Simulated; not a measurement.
# How many bands does the GW gap of Zr3N4 (I-43d) need?, part 2 of 2

Aim: see how the G0W0 gap of Zr3N4 (I-43d) on PBE moves with empty bands and screening cutoff, and what each rung costs.

G0W0 on PBE, plane waves, PAW; PAW set soft_1. Known limits of the many-body steps: not at the basis limit; no spin-orbit coupling; coarse k mesh.

So far. Step 4 (839 empty bands, screening to 180 eV): Against the run with 4×4×4 mesh, 390 empty bands, screening to 108 eV, PAW set soft_1 files, the gap moves by +0.13 eV.

**5. Changing the k mesh: 2×2×2 mesh, 390 empty bands, screening to 108 eV, PAW set soft_1 files**

Only the mesh changes. It samples the long-range screening, which converges on its own terms. Bands and cutoff differ from the step before, so it is read against an earlier run that matches them.

File input.yaml:

```yaml
crystal:
  lattice:
    - [-3.37, 3.37, 3.37]
    - [3.37, -3.37, 3.37]
    - [3.37, 3.37, -3.37]
  atoms:
    - { symbol: Zr, position: [0.25, 0.625, 0.375] }
    - { symbol: Zr, position: [0.375, 0.25, 0.625] }
    - { symbol: Zr, position: [0.75, 0.875, 0.125] }
    - { symbol: Zr, position: [0.125, 0.75, 0.875] }
    - { symbol: Zr, position: [0.625, 0.375, 0.25] }
    - { symbol: Zr, position: [0.875, 0.125, 0.75] }
    - { symbol: "N", position: [0.126, 0.126, 0.126] }
    - { symbol: "N", position: [0.874, 0.5, 0.0] }
    - { symbol: "N", position: [0.5, 0.0, 0.374] }
    - { symbol: "N", position: [0.0, 0.874, 0.5] }
    - { symbol: "N", position: [0.374, 0.5, 0.0] }
    - { symbol: "N", position: [0.626, 0.626, 0.626] }
    - { symbol: "N", position: [0.0, 0.374, 0.5] }
    - { symbol: "N", position: [0.5, 0.0, 0.874] }
kpoints:
  mp_grid: { grid: [2, 2, 2] }
hamiltonian:
  xc: pbe
  pseudopotentials: { kind: paw, paw: { folder: soft_1 } }
scf:
  occupations: { method: fixed }
gw:
  n_empty_bands: 390
  ecut_chi: 108
  qp_bands: [v4, c4]
  qp_kpoints: band_edges
  screening: { model: contour_deformation }
```

On the command line:

```console
> dft run input.yaml --threads 2 --pin off --max-ram 73728MiB --backend cuda --events-out ev --progress --plain --runs-dir out --devices 1 --max-vram 13GiB
```

Numbers of over 12 decimals in the logs are rounded to 6 here.

Log:

```text
GPUs: using 1 of 1 available (devices: 1).
[...]
GPU FFT provider: cuFFT
GPU libraries: cuBLAS 13.8.2, cuFFT 12.4.0, cuSOLVER 12.3.4
Crystal: 14 atoms, lattice volume = 153.091 Å³
Basis set: ecut = 420 eV, 3043 PW (Γ)
Bands: 70, of which v1, the nominal top of the filled ones, is band 56 counted from 1 (55 counted from 0)
Symmetry: 24 space group operations
[...]
k-points: 3 of 8
[...]
0    60     17.7017   -11.1857    -4.8396   -16.5955  0.7862    18.2774    18.2720  root
[...]
2    57     19.6007   -12.3839    -4.9710   -18.0410  0.7602    20.2996    20.2867  root
     2    58     19.6007   -12.3839    -4.9710   -18.0410  0.7602    20.2996    20.2867  root
     2    59     19.6007   -12.3839    -4.9710   -18.0410  0.7602    20.2996    20.2867  root
     2    60     19.6007   -12.3839    -4.9710   -18.0410  0.7602    20.2996    20.2867  root
[key lines of the parts left out:]
SCF converged after 8 iterations
Free energy (F): -28195.837629 eV
Fermi energy:    16.199450 eV
```

Wall time 7.2 s (1 × NVIDIA H100 80GB HBM3 (shared by 6 runs) with 2 threads of AMD EPYC 7R13 (Zen 3), shared host); peak memory 1.2 GiB.

Numbers from this step:

| Item | Value |
| --- | --- |
| bands summed | 446 |
| RPA ε∞ on this mesh (eigenvalues) | 12.76, 12.76, 12.76 |
| plane waves in the screening matrix | 381 |
| G0W0 gap on the mesh | 1.100 eV |
| k of the valence top | 0, 0, 0 |
| k of the conduction bottom | 0, 0, 0 |
| starting gap on the mesh | 0.6894 eV |
| least direct G0W0 gap on the computed points | 1.100 eV |

Against the run with 4×4×4 mesh, 390 empty bands, screening to 108 eV, PAW set soft_1 files, the gap moves by −0.020 eV.

**6. Changing the frequency model: 4×4×4 mesh, 390 empty bands, screening to 108 eV, plasmon pole, PAW set soft_1 files**

A plasmon pole stands in for the full frequency dependence of the screening; this run shows what that costs in accuracy.

input.yaml: that of step 5 with these lines changed.

```diff
@@ -21,3 +21,3 @@
 kpoints:
-  mp_grid: { grid: [2, 2, 2] }
+  mp_grid: { grid: [4, 4, 4] }
 hamiltonian:
@@ -32,2 +32,2 @@
   qp_kpoints: band_edges
-  screening: { model: contour_deformation }
+  screening: { model: godby_needs }
```

Log:

```text
GPUs: using 1 of 1 available (devices: 1).
[...]
GPU FFT provider: cuFFT
GPU libraries: cuBLAS 13.8.2, cuFFT 12.4.0, cuSOLVER 12.3.4
Crystal: 14 atoms, lattice volume = 153.091 Å³
Basis set: ecut = 420 eV, 3043 PW (Γ)
Bands: 70, of which v1, the nominal top of the filled ones, is band 56 counted from 1 (55 counted from 0)
Symmetry: 24 space group operations
[...]
k-points: 8 of 64 (time reversal used)
[...]
0    60     17.7006   -11.3955    -4.6192   -16.5961  0.8194    18.2833    18.2821  root
[...]
7    57     19.6000   -12.4503    -4.8163   -18.0415  0.8045    20.3773    20.3748  root
     7    58     19.6000   -12.4503    -4.8163   -18.0415  0.8045    20.3773    20.3748  root
     7    59     19.6000   -12.4503    -4.8163   -18.0415  0.8045    20.3773    20.3748  root
     7    60     19.6000   -12.4503    -4.8163   -18.0415  0.8045    20.3773    20.3748  root
[key lines of the parts left out:]
SCF converged after 8 iterations
Free energy (F): -28195.909251 eV
Fermi energy:    16.198239 eV
```

Run time: 34 s. Hardware: 1 × NVIDIA H100 80GB HBM3 (shared by 6 runs) with 2 threads; peak memory 2.6 GiB.

This step gave:

```yaml
bands_summed: 446
plasmon_pole_fit_frequency: 31.76 eV
rpa_eps_infinity_on_this_mesh_eigenvalues: 11.90, 11.90, 11.90
plane_waves_in_the_screening_matrix: 381
g0w0_gap_on_the_mesh: 1.059 eV
k_of_the_valence_top: 0, 0, 0
k_of_the_conduction_bottom: 0, 0, 0
starting_gap_on_the_mesh: 0.6894 eV
least_direct_g0w0_gap_on_the_computed_points: 1.059 eV
```

Against the run with 4×4×4 mesh, 390 empty bands, screening to 108 eV, PAW set soft_1 files, the gap moves by −0.06 eV.

**7. Changing the files: 4×4×4 mesh, 390 empty bands, screening to 108 eV, hard PAW files**

Other atomic data (hard PAW) test the pseudisation: the cutoff goes from 420 to 870 eV, with the same valence electrons.

This step: G0W0 on PBE, plane waves, PAW.

input.yaml: that of step 6 with these lines changed.

```diff
@@ -24,3 +24,3 @@
   xc: pbe
-  pseudopotentials: { kind: paw, paw: { folder: soft_1 } }
+  pseudopotentials: { kind: paw, source: dft }
 scf:
@@ -32,2 +32,2 @@
   qp_kpoints: band_edges
-  screening: { model: godby_needs }
+  screening: { model: contour_deformation }
```

Log:

```text
GPUs: using 1 of 1 available (devices: 1).
[...]
GPU FFT provider: cuFFT
GPU libraries: cuBLAS 13.8.2, cuFFT 12.4.0, cuSOLVER 12.3.4
Crystal: 14 atoms, lattice volume = 153.091 Å³
Basis set: ecut = 870 eV, 8853 PW (Γ)
Bands: 70, of which v1, the nominal top of the filled ones, is band 56 counted from 1 (55 counted from 0)
Symmetry: 24 space group operations
[...]
k-points: 8 of 64 (time reversal used)
[...]
0    60     17.6263   -11.3937    -4.6152   -16.5917  0.7936    18.2126    18.2091  root
[...]
7    57     19.5270   -12.4437    -4.8872   -18.0320  0.7641    20.2366    20.2280  root
     7    58     19.5270   -12.4437    -4.8872   -18.0320  0.7641    20.2366    20.2280  root
     7    59     19.5270   -12.4437    -4.8872   -18.0320  0.7641    20.2366    20.2280  root
     7    60     19.5270   -12.4437    -4.8872   -18.0320  0.7641    20.2366    20.2280  root
[key lines of the parts left out:]
SCF converged after 8 iterations
Free energy (F): -28199.586375 eV
Fermi energy:    16.124305 eV
```

Run time: 36 s. Hardware: 1 × NVIDIA H100 80GB HBM3 (shared by 6 runs) with 2 threads; peak memory 2.4 GiB.

Numbers from this step:

- bands summed: 446
- RPA ε∞ on this mesh (eigenvalues): 11.90, 11.90, 11.90
- plane waves in the screening matrix: 381
- G0W0 gap on the mesh: 1.117 eV
- k of the valence top: 0, 0, 0
- k of the conduction bottom: 0, 0, 0
- starting gap on the mesh: 0.6881 eV
- least direct G0W0 gap on the computed points: 1.117 eV

Against the run with 4×4×4 mesh, 390 empty bands, screening to 108 eV, PAW set soft_1 files, the gap moves by −0.002 eV.

**8. Convergence and cost**

Times are wall times on 1 × NVIDIA H100 80GB HBM3 (shared by 6 runs) with 2 threads of AMD EPYC 7R13 (Zen 3), shared host, good to a factor of about two.

```csv
mesh,files,frequency,bands summed,cutoff (eV),start (eV),G0W0 (eV),time,host memory (GiB)
4×4×4,PAW set soft_1,contour deformation,193,54,0.689,1.026,9.5 s,1.2
4×4×4,PAW set soft_1,contour deformation,446,108,0.689,1.120,20 s,1.6
4×4×4,PAW set soft_1,contour deformation,895,180,0.689,1.254,68 s,2.8
2×2×2,PAW set soft_1,contour deformation,446,108,0.689,1.100,7.2 s,1.2
4×4×4,PAW set soft_1,plasmon pole,446,108,0.689,1.059,34 s,2.6
4×4×4,hard PAW,contour deformation,446,108,0.688,1.117,36 s,2.4
```

How the two edges are built up, in eV (the quasiparticle level is the starting level plus Σx plus Σc less Vxc):

```
      run               edge  start      Σx     Σc     Vxc     Z     QP
193 bands        valence top  16.20  -21.14   3.22  -18.54  0.77  16.83
193 bands  conduction bottom  16.89  -11.13  -3.93  -16.03  0.80  17.85
446 bands        valence top  16.20  -21.14   2.69  -18.54  0.76  16.29
446 bands  conduction bottom  16.89  -11.13  -4.37  -16.03  0.80  17.41
895 bands        valence top  16.20  -21.14   2.38  -18.54  0.75  15.98
895 bands  conduction bottom  16.89  -11.13  -4.55  -16.03  0.80  17.23
```

**9. Results**

| Property | Result |
| --- | --- |
| 193 bands, 54 eV | 1.026 eV |
| 446 bands, 108 eV | 1.120 eV |
| 895 bands, 180 eV | 1.254 eV |
| estimated limit in bands and cutoff | 1.39 eV |
| mesh and start | 4×4×4, PBE |

In words: A line in one over the bands through the two highest rungs gives 1.39 eV, +0.13 eV from the top rung; the pair below gives 1.19 eV, so the estimate is still climbing. The rungs stand 0.36 eV (193 bands), 0.27 eV (446 bands) and 0.13 eV (895 bands) from it. From 193 to 895 bands the gap moves by +0.23 eV while the time grows 7.2-fold. Σc changes by −0.85 eV at the valence top and −0.62 eV at the conduction bottom, so the levels themselves move more than the gap between them. On the 2×2×2 mesh in place of 4×4×4 the gap differs by −0.02 eV, of which −0.0001 eV is already in the start. The plasmon-pole model gives −0.06 eV against contour deformation, 14 % of the correction, and saved no time in this program. Hard PAW files move the gap by −0.002 eV at equal bands and cutoff, −0.001 eV of it in the start. The 4×4×4 mesh is coarse for this cell (its supercell is 23 Å along the shortest edge). The RPA ε∞ on it, from the PBE start, is 11.87; such meshes misread the long-range screening, most where the gap is narrow. The many-body steps are scalar-relativistic: spin-orbit coupling is not in them.

[Paths, hosts, dates, memory and timing lines, banners, echoed tables and standing remarks are left out of the program output.]

[Logs are printed without paths, hosts, clocks, repeated set-up lines and the standing remarks that a program may print on its own settings, such as how far it seeks lower states.]

[Runs of the session that timed out or met a known fault of the program may be left out.]

[Cells called generated may have been cut or substituted from an entry of the Crystallography Open Database or the Materials Project.]

[Hosts, paths, dates, database ids (printed as entryN), source tags and the programs' standing remarks are cut or masked in the printed files.]
